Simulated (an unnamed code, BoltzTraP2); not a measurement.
# Band extrema and thermoelectric coefficients of CaMoO4 (powellite)

Aim: where do the bands of CaMoO4 (powellite) have their extrema, how heavy are electrons and holes, and what Seebeck coefficient follows?

Calculated with the unnamed code; DFT PBEsol, scalar-relativistic, plane waves, PAW.

**Measured values to reproduce.**

“The high-pressure behavior of CaMoO4” (2017, arxiv:1709.09825) reports for CaMoO4, tetragonal scheelite, by optical absorption (thin platelet cleaved from flux-grown single crystal): band gap (direct optical gap from absorption edge) 4.5 ± 0.05 eV [optical absorption-edge gap of a thin platelet; excitonic effects not separated].

## Step 1: Starting point

The structure is tetragonal, space group I4_1/a (No. 88). The conventional cell has a = 5.224 Å, b = 5.224 Å, c = 11.428 Å, α = 90.00°, β = 90.00°, γ = 90.00°. Nearest to Ca lie 8 O at 2.44 to 2.47 Å. Nearest to Mo lie 4 O at 1.77 Å. Nearest to O lie 1 Mo at 1.77 Å and 2 Ca at 2.44 to 2.47 Å. Farther neighbours and most contacts between anions are not listed.

Coordinates:

```cif
data_structure
_symmetry_space_group_name_H-M 'I4_1/a:1'
_symmetry_Int_Tables_number 88
_cell_length_a 5.2236
_cell_length_b 5.2236
_cell_length_c 11.4285
_cell_angle_alpha 90.000
_cell_angle_beta 90.000
_cell_angle_gamma 90.000
_cell_volume 311.84
loop_
_atom_site_label
_atom_site_type_symbol
_atom_site_symmetry_multiplicity
_atom_site_Wyckoff_symbol
_atom_site_fract_x
_atom_site_fract_y
_atom_site_fract_z
_atom_site_occupancy
Ca1 Ca 4 a 0.00000 0.50000 0.25000 1
Mo1 Mo 4 b 0.50000 0.00000 0.25000 1
O1 O 16 f 0.64806 0.24336 0.33440 1
```

## Step 2: A first look on a coarse mesh

A coarse mesh with broad smearing shows cheaply whether there is a gap and how far the cell is from rest. The later settings follow from it.

Input file input.yaml:

```yaml
crystal:
  lattice:
    - [-2.6118, 2.6118, 5.71425]
    - [2.6118, -2.6118, 5.71425]
    - [2.6118, 2.6118, -5.71425]
  atoms:
    - { symbol: Ca, position: [0.75, 0.25, 0.5] }
    - { symbol: Ca, position: [0.0, 0.0, 0.0] }
    - { symbol: Mo, position: [0.25, 0.75, 0.5] }
    - { symbol: Mo, position: [0.5, 0.5, 0.0] }
    - { symbol: O, position: [0.57776, 0.98246, 0.89142] }
    - { symbol: O, position: [0.73246, 0.34104, 0.9047] }
    - { symbol: O, position: [0.09104, 0.68634, 0.10858] }
    - { symbol: O, position: [0.43634, 0.82776, 0.0953] }
    - { symbol: O, position: [0.17224, 0.26754, 0.60858] }
    - { symbol: O, position: [0.01754, 0.90896, 0.5953] }
    - { symbol: O, position: [0.65896, 0.56366, 0.39142] }
    - { symbol: O, position: [0.31366, 0.42224, 0.4047] }
kpoints:
  mp_grid: { grid: [6, 6, 6] }
hamiltonian:
  xc: pbesol
scf:
  occupations: { method: gaussian, width: 0.05 }
output:
  forces: true
  stress: true
  eigenvalues: true
```

Run with:

```bash
$ dft run input.yaml --threads 4 --pin off --max-ram 10240MiB --backend cpu --events-out ev --progress --plain --runs-dir out
```

Numbers of over 12 decimals in the logs are rounded to 6 here.

Log:

```text
Engine: dft, x86_64-unknown-linux-gnu
Pseudopotentials: kind: paw
Pseudopotential: Ca, paw, valence charge 10, recommended cutoff 420 eV (normal), Ca.paw
Pseudopotential: Mo, paw, valence charge 14, recommended cutoff 420 eV (normal), Mo.paw
Pseudopotential: O, paw, valence charge 6, recommended cutoff 420 eV (normal), O.paw
Functional definition: PBEsol
  exchange = pbesol_x
  correlation = pbesol_c
Crystal: 12 atoms, lattice volume = 155.919 Å³
Basis set: ecut = 420 eV, 3067 PW (Γ), exchange–correlation on 96×96×96 points (8 copies of the dense FFT grid, shifted against one another)
Bands: 60, of which v1, the nominal top of the filled ones, is band 48 counted from 1 (47 counted from 0)
Symmetry: 8 space group operations
Space group: I41/a (ITA 88), of the structure as read, at distance tolerance 5.4e-5 Å
k-points: 36 of 216
Non-local potential: Ca, projectors of the file, l = 0: 3, l = 1: 2, l = 2: 2
Non-local potential: Mo, projectors of the file, l = 0: 3, l = 1: 2, l = 2: 2, l = 3: 1
Non-local potential: O, projectors of the file, l = 0: 2, l = 1: 2, l = 2: 1
PAW form: soft (Blöchl's): semilocal exchange-correlation on the pseudo side does not see the compensation charge
PAW frozen core: Ca, regenerated for the run's functional, and the local potential with it (the file was generated under x = pbe(κ = 0.804, μ = 0.219515), c = pbe(β = 0.066725))
PAW frozen core: Mo, regenerated for the run's functional, and the local potential with it (the file was generated under x = pbe(κ = 0.804, μ = 0.219515), c = pbe(β = 0.066725))
PAW frozen core: O, regenerated for the run's functional, and the local potential with it (the file was generated under x = pbe(κ = 0.804, μ = 0.219515), c = pbe(β = 0.066725))
PAW one-centre angular grid: Ca, 110 points (default); XC on 64 Gauss nodes
PAW one-centre angular grid: Mo, 590 points (default); XC on 64 Gauss nodes
PAW one-centre angular grid: O, 110 points (default); XC on 64 Gauss nodes
Initial density: superposition of atomic densities (neutral atoms: chi_scale 0, normalization atom), corrected by the library's trained network
Initial wavefunctions: pseudopotential atomic-orbital guess
Functional: x = pbesol(κ = 0.804, μ = 0.123457), c = pbesol(β = 0.046)
SCF iter   1: F=—  HF=-17879.832947 eV  |F-HF|=—  |Δ(HF+E_count)|=         —  Δρ=1.55e-2  dr2=3.21e-1  ethr=1.77e-3  ⟨swp⟩=7.5  Hψ=9051  notcnv=0  defer=35
preconditioner: auto → Resta (q_TF=auto, 2.516 Å⁻¹)  ε∞=4.8  [insulator: Δε(μ)=3.299 eV  Ē_g=13.287 eV  σ=0.050 eV  W_gap=1.00  n_scr=36 (ndim 8)  ℏωp=25.9 eV  f_vac=0.040  D(μ)=0.00/eV (n_scr^D=0)  ε∞_Penn≈4.8]
SCF iter   2: F=—  HF=-17879.775391 eV  |F-HF|=—  |Δ(HF+E_count)|=   5.76e-2  Δρ=6.26e-3  dr2=7.82e-2  ethr=3.34e-4  ⟨swp⟩=2.0  Hψ=3715  notcnv=0  defer=288
SCF iter   3: F=—  HF=-17879.762066 eV  |F-HF|=—  |Δ(HF+E_count)|=   1.33e-2  Δρ=1.71e-3  dr2=4.32e-3  ethr=8.14e-5  ⟨swp⟩=2.0  Hψ=2877  notcnv=0  defer=108
automatic band count: iteration 3 solves 55 bands in place of 60: the levels show a gap, and the empty bands left out lie too high to hold charge; the band table lists the bands solved (type scf.n_extra_bands for more)
SCF iter   4: F=—  HF=-17879.761521 eV  |F-HF|=—  |Δ(HF+E_count)|=   5.45e-4  Δρ=4.88e-4  dr2=2.83e-4  ethr=4.50e-6  ⟨swp⟩=2.5  Hψ=3097  notcnv=0  defer=108
SCF iter   5: F=—  HF=-17879.761631 eV  |F-HF|=—  |Δ(HF+E_count)|=   1.11e-4  Δρ=7.29e-5  dr2=9.57e-6  ethr=2.94e-7  ⟨swp⟩=2.7  Hψ=3549  notcnv=0  defer=108
SCF iter   6: F=—  HF=-17879.761568 eV  |F-HF|=—  |Δ(HF+E_count)|=   6.31e-5  Δρ=1.95e-5  dr2=6.32e-7  ethr=9.97e-9  ⟨swp⟩=2.1  Hψ=2851  notcnv=0  defer=108
SCF iter   7: F=-17879.761570 eV  HF=-17879.761569 eV  |F-HF|=4.06e-8  |Δ(HF+E_count)|=   1.28e-6  Δρ=3.91e-6  dr2=2.96e-8  ethr=1.04e-10  ⟨swp⟩=9.5  Hψ=8376  notcnv=0
SCF 1 converged in 7 iterations: F = -17879.761570 eV  dr2 = 2.96e-8
  greatest PAW one-centre occupation: 0.999 electrons in one spin orbital (limit 2), on the Mo atom at site 3 (counted from 0), in its partial waves of l = 0
SCF converged after 7 iterations
Free energy (F): -17879.761570 eV
Harris-Foulkes:  -17879.761569 eV  (|F-HF|=4.06e-8)
Internal energy: -17879.761570 eV  (E = F + TS)
E sigma→0 (E₀):  -17879.761570 eV
Fermi energy:    8.586200 eV
--- Per-component energies (eV) ---
  E_band       = -747.013191
  E_kinetic    = 2827.867613
  E_local      = -6820.537466  (includes V_loc(G=0)·N_el)
  E_nonlocal   = 799.960455
  E_hartree    = 2344.341097
  E_xc         = -1216.104068
  E_vxc        = -1540.949793  (∫ρ·V_xc dr)
  E_paw        = -9177.037459  (= ΣΔE_a)
  E_vpaw       = -702.057112  (= ΣTr[D̂ρ^β])
  E_aug_tail   = 0.019763  (compensation charges beyond the density's cutoff)
  E_ewald      = -6639.209996
  E_core_change = 0.938491  (= ΣΔE_core)
  E_smearing   = -0.000000  (= −TS)
  E_closure    = 0.000000  (closes the sum)
  Σ components = -17879.761570   (vs F -17879.761570, Δ=0.00e0)
--- Forces (eV/Å), atoms counted from 1 ---
  atom   1  Ca     0.00000000     0.00000000     0.00000000
  atom   2  Ca     0.00000000     0.00000000     0.00000000
  atom   3  Mo     0.00000000     0.00000000     0.00000000
  atom   4  Mo     0.00000000    -0.00000000     0.00000000
  atom   5  O      0.11302897     0.16899122     0.14054698
  atom   6  O     -0.16899122     0.11302897     0.14054698
  atom   7  O     -0.11302897    -0.16899122     0.14054698
  atom   8  O      0.16899122    -0.11302897     0.14054698
  atom   9  O     -0.11302897    -0.16899122    -0.14054698
  atom  10  O      0.16899122    -0.11302897    -0.14054698
  atom  11  O      0.11302897     0.16899122    -0.14054698
  atom  12  O     -0.16899122     0.11302897    -0.14054698
  max |Σ_I F_I| component: 9.71e-17 eV/Å
--- Stress (GPa, compression-positive) ---
       -0.121982       0.000000       0.000000
       -0.000000      -0.121982      -0.000000
        0.000000       0.000000      -0.575832
  P = ⅓ Tr σ = -0.2733 GPa (-2.733 kbar)
--- Band table (eV; the first three rows and the last of 36) ---
  k-point 0: bands = [... 44 lower, 6.1733, 6.5340, 6.8626, 6.8626, 10.3093, 10.7316, 11.0630, 11.1006, ... 3 higher]
  k-point 1: bands = [... 44 lower, 6.2760, 6.4803, 6.6077, 6.7736, 10.4297, 10.8159, 11.0139, 11.1680, ... 3 higher]
  k-point 2: bands = [... 44 lower, 6.0786, 6.3382, 6.4668, 6.5856, 10.5658, 10.7920, 11.0049, 11.2235, ... 3 higher]
  k-point 35: bands = [... 44 lower, 6.4208, 6.4208, 6.7947, 6.7947, 10.5258, 10.5258, 10.7983, 10.7983, ... 3 higher]
```

It took 9.5 s on 4 threads of Intel Xeon at 2.50GHz (Skylake/Cascade Lake), shared host; peak memory 0.72 GiB; 33 s of CPU time.

The column dr2 measures how far the density is from self-consistency, as an energy; F and HF (Harris–Foulkes) agree once it is small.

This step gave:

```yaml
free_energy: -17879.7616 eV
pressure: -0.2733 GPa
energy_per_atom: -1489.9801 eV
volume_per_atom: 12.99 Å³/atom
vbm_k: 0, 0, 0
cbm_k: 0, 0, 0
gap_on_the_ground_state_mesh: 3.447 eV
direct_gap_on_the_ground_state_mesh: 3.447 eV
```

Force by atom:

| atom | x (eV/Å) | y (eV/Å) | z (eV/Å) | size |
| --- | --- | --- | --- | --- |
| Ca1 | 0.000 | 0.000 | 0.000 | 0.000 |
| Ca2 | 0.000 | 0.000 | 0.000 | 0.000 |
| Mo3 | 0.000 | 0.000 | 0.000 | 0.000 |
| Mo4 | 0.000 | 0.000 | 0.000 | 0.000 |
| O5 | 0.113 | 0.169 | 0.141 | 0.247 |
| O6 | -0.169 | 0.113 | 0.141 | 0.247 |
| O7 | -0.113 | -0.169 | 0.141 | 0.247 |
| O8 | 0.169 | -0.113 | 0.141 | 0.247 |
| O9 | -0.113 | -0.169 | -0.141 | 0.247 |
| O10 | 0.169 | -0.113 | -0.141 | 0.247 |
| O11 | 0.113 | 0.169 | -0.141 | 0.247 |
| O12 | -0.169 | 0.113 | -0.141 | 0.247 |

The cell starts near rest (-0.3 GPa), and the mesh shows a gap of 3.45 eV.

## Step 3: Run at the given cell

The cell keeps its given size, so that the results do not carry the functional's error in volume. The ions relax in it.

input.yaml, as its differences from that of step 2:

```diff
@@ -23,3 +23,3 @@
 scf:
-  occupations: { method: gaussian, width: 0.05 }
+  occupations: { method: gaussian, width: 0.02 }
 output:
@@ -28 +28,6 @@
   eigenvalues: true
+  populations: true
+relax:
+  adjacent_minimum: "off"
+  f_tol: 0.001
+  max_steps: 60
```

Log:

```text
[...]
Crystal: 12 atoms, lattice volume = 155.919 Å³
Basis set: ecut = 420 eV, 3067 PW (Γ), exchange–correlation on 96×96×96 points (8 copies of the dense FFT grid, shifted against one another)
Bands: 60, of which v1, the nominal top of the filled ones, is band 48 counted from 1 (47 counted from 0)
Symmetry: 8 space group operations
[...]
k-points: 36 of 216
[...]
SCF iter   1: F=—  HF=-17879.832960 eV  |F-HF|=—  |Δ(HF+E_count)|=         —  Δρ=1.55e-2  dr2=3.21e-1  ethr=1.77e-3  ⟨swp⟩=7.6  Hψ=9161  notcnv=0  defer=3
[...]
SCF iter   7: F=-17879.761570 eV  HF=-17879.761569 eV  |F-HF|=3.85e-8  |Δ(HF+E_count)|=   1.33e-6  Δρ=4.14e-6  dr2=3.37e-8  ethr=1.04e-10  ⟨swp⟩=10.7  Hψ=10107  notcnv=0
SCF 1 converged in 7 iterations: F = -17879.761570 eV  dr2 = 3.37e-8
[...]
relax step   1: F+E_penalty+E_count = -17879.76156954 eV  Δ(F+E_penalty+E_count) = +0.000e0 eV  max|allowed force component| = 1.690e-1 eV/Å  Δτ_max = 0.0000 Å  (7 SCF iters, dr2 threshold 1.00e-7 eV, accepted)
[...]
iter 1 solved again at ethr=1.55e-6 eV; its pass at ethr=3.10e-3 eV (dr2=1.48e-3 eV) is discarded
[...]
SCF iter   5: F=-17879.767388 eV  HF=-17879.767388 eV  |F-HF|=4.87e-8  |Δ(HF+E_count)|=   5.19e-7  Δρ=1.53e-5  dr2=4.63e-7  ethr=1.86e-9  ⟨swp⟩=8.1  Hψ=10035  notcnv=0
SCF 2 converged in 5 iterations: F = -17879.767388 eV  dr2 = 4.63e-7
relax step   2: F+E_penalty+E_count = -17879.76738849 eV  Δ(F+E_penalty+E_count) = -5.819e-3 eV  max|allowed force component| = 2.619e-2 eV/Å  Δτ_max = 0.0082 Å  (5 SCF iters, dr2 threshold 1.78e-6 eV, accepted)
SCF iter   1: F=—  HF=-17879.767612 eV  |F-HF|=—  |Δ(HF+E_count)|=         —  Δρ=1.60e-4  dr2=5.02e-5  ethr=4.70e-7  ⟨swp⟩=2.1  Hψ=4004  notcnv=0  defer=281
[...]
SCF iter   5: F=-17879.767528 eV  HF=-17879.767528 eV  |F-HF|=9.35e-10  |Δ(HF+E_count)|=   2.13e-8  Δρ=3.85e-6  dr2=2.97e-8  ethr=4.47e-11  ⟨swp⟩=7.1  Hψ=9615  notcnv=0
SCF 3 converged in 5 iterations: F = -17879.767528 eV  dr2 = 2.97e-8
relax step   3: F+E_penalty+E_count = -17879.76752843 eV  Δ(F+E_penalty+E_count) = -1.399e-4 eV  max|allowed force component| = 1.883e-3 eV/Å  Δτ_max = 0.0014 Å  (5 SCF iters, dr2 threshold 4.29e-8 eV, accepted)
SCF iter   1: F=—  HF=-17879.767606 eV  |F-HF|=—  |Δ(HF+E_count)|=         —  Δρ=7.42e-5  dr2=5.30e-6  ethr=2.32e-7  ⟨swp⟩=2.0  Hψ=3757  notcnv=0  defer=32
[...]
SCF iter   6: F=-17879.767533 eV  HF=-17879.767533 eV  |F-HF|=1.46e-11  |Δ(HF+E_count)|=   1.01e-9  Δρ=2.50e-7  dr2=6.96e-11  ethr=1.04e-12  ⟨swp⟩=7.8  Hψ=8233  notcnv=0
SCF 4 converged in 6 iterations: F = -17879.767533 eV  dr2 = 6.96e-11
relax step   4: F+E_penalty+E_count = -17879.76753299 eV  Δ(F+E_penalty+E_count) = -4.556e-6 eV  max|allowed force component| = 8.572e-4 eV/Å  Δτ_max = 0.0009 Å  (6 SCF iters, accepted)
SCF converged after 6 iterations
Free energy (F): -17879.767533 eV
[...]
Internal energy: -17879.767533 eV  (E = F + TS)
E sigma→0 (E₀):  -17879.767533 eV
Fermi energy:    8.566929 eV
[...]
--- Forces (eV/Å), atoms counted from 1 ---
  atom   1  Ca    -0.00000000     0.00000000     0.00000000
  atom   2  Ca    -0.00000000     0.00000000     0.00000000
  atom   3  Mo     0.00000000     0.00000000     0.00000000
  atom   4  Mo     0.00000000    -0.00000000     0.00000000
  atom   5  O     -0.00025608     0.00085721    -0.00074824
  atom   6  O     -0.00085721    -0.00025608    -0.00074824
  atom   7  O      0.00025608    -0.00085721    -0.00074824
  atom   8  O      0.00085721     0.00025608    -0.00074824
  atom   9  O      0.00025608    -0.00085721     0.00074824
  atom  10  O      0.00085721     0.00025608     0.00074824
  atom  11  O     -0.00025608     0.00085721     0.00074824
  atom  12  O     -0.00085721    -0.00025608     0.00074824
  max |Σ_I F_I| component: 3.90e-18 eV/Å
--- Stress (GPa, compression-positive) ---
       -1.227057      -0.000000      -0.000000
        0.000000      -1.227057       0.000000
        0.000000      -0.000000      -1.655493
  P = ⅓ Tr σ = -1.3699 GPa (-13.699 kbar)
--- Band table (eV; the first three rows and the last of 36) ---
  k-point 0: bands = [... 44 lower, 6.1835, 6.5421, 6.8717, 6.8717, 10.2620, 10.6776, 10.9987, 11.0453, ... 8 higher]
  k-point 1: bands = [... 44 lower, 6.2855, 6.4859, 6.6159, 6.7816, 10.3790, 10.7603, 10.9564, 11.1030, ... 8 higher]
  k-point 2: bands = [... 44 lower, 6.0844, 6.3393, 6.4727, 6.5934, 10.5111, 10.7345, 10.9439, 11.1565, ... 8 higher]
  k-point 35: bands = [... 44 lower, 6.4239, 6.4239, 6.8068, 6.8068, 10.4771, 10.4771, 10.7442, 10.7442, ... 8 higher]
--- Relaxed structure (4 steps of the walk, 4 accepted, 0 SCFs on fresh bases) ---
  F+E_penalty+E_count = -17879.76753299 eV   max|allowed force component| = 8.572e-4 eV/Å
  atoms:
    - { symbol: Ca, position: [0.75, 0.250000, 0.5] }
    - { symbol: Ca, position: [0, 0, 0] }
    - { symbol: Mo, position: [0.250000, 0.75, 0.5] }
    - { symbol: Mo, position: [0.5, 0.5, 0] }
    - { symbol: O, position: [0.577996, 0.984568, 0.893041] }
    - { symbol: O, position: [0.734568, 0.341527, 0.906572] }
    - { symbol: O, position: [0.091527, 0.684955, 0.106959] }
    - { symbol: O, position: [0.434955, 0.827996, 0.093428] }
    - { symbol: O, position: [0.172004, 0.265432, 0.606959] }
    - { symbol: O, position: [0.015432, 0.908473, 0.593428] }
    - { symbol: O, position: [0.658473, 0.565045, 0.393041] }
    - { symbol: O, position: [0.315045, 0.422004, 0.406572] }
--- Löwdin populations: 12 sites ---
  site symbol       q [e]
     0     Ca      8.3084
     1     Ca      8.3084
     2     Mo     12.4270
     3     Mo     12.4270
     4      O      6.7191
     5      O      6.7191
     6      O      6.7191
     7      O      6.7191
     8      O      6.7191
     9      O      6.7191
    10      O      6.7191
    11      O      6.7191
  spilling = 0.008085 (of n_electrons = 96.000000)
```

It took 40 s on 4 threads; peak memory 0.75 GiB.

Relaxation path:

| step | energy less that of the first step (eV) | largest force component (eV/Å) |
| --- | --- | --- |
| 1 | 0.0000 | 0.1690 |
| 2 | -0.0058 | 0.0262 |
| 3 | -0.0060 | 0.0019 |
| 4 | -0.0060 | 0.0009 |

The run keeps the 8 symmetry operations that it works with, so distortions that break them were not tested.

The atoms that moved most (Å):

| atom | dx | dy | dz | length |
| --- | --- | --- | --- | --- |
| O10 | -0.001 | -0.009 | -0.004 | 0.010 |
| O11 | 0.009 | -0.001 | -0.004 | 0.010 |
| O12 | 0.001 | 0.009 | -0.004 | 0.010 |
| O9 | -0.009 | 0.001 | -0.004 | 0.010 |
| O6 | 0.001 | 0.009 | 0.004 | 0.010 |
| O5 | 0.009 | -0.001 | 0.004 | 0.010 |
| O7 | -0.009 | 0.001 | 0.004 | 0.010 |
| O8 | -0.001 | -0.009 | 0.004 | 0.010 |

This step gave:

```
free energy                         : -17879.7675 eV
pressure                            : -1.370 GPa
energy per atom                     : -1489.9806 eV
gap on the ground-state mesh        : 3.390 eV
direct gap on the ground-state mesh : 3.390 eV
```

The relaxation ends 0.5 meV an atom lower, with a largest force component of 8.6e-4 eV/Å.

(Continued in part 2 of 3.)

[Launcher and loader lines and one remark on files are left out of these logs.]

[Logs are printed without paths, hosts, clocks, repeated set-up lines and the standing remarks that a program may print on its own settings, such as how far it seeks lower states.]

[Hosts, paths, dates, database ids (printed as entryN), source tags and the programs' standing remarks are cut or masked in the printed files.]
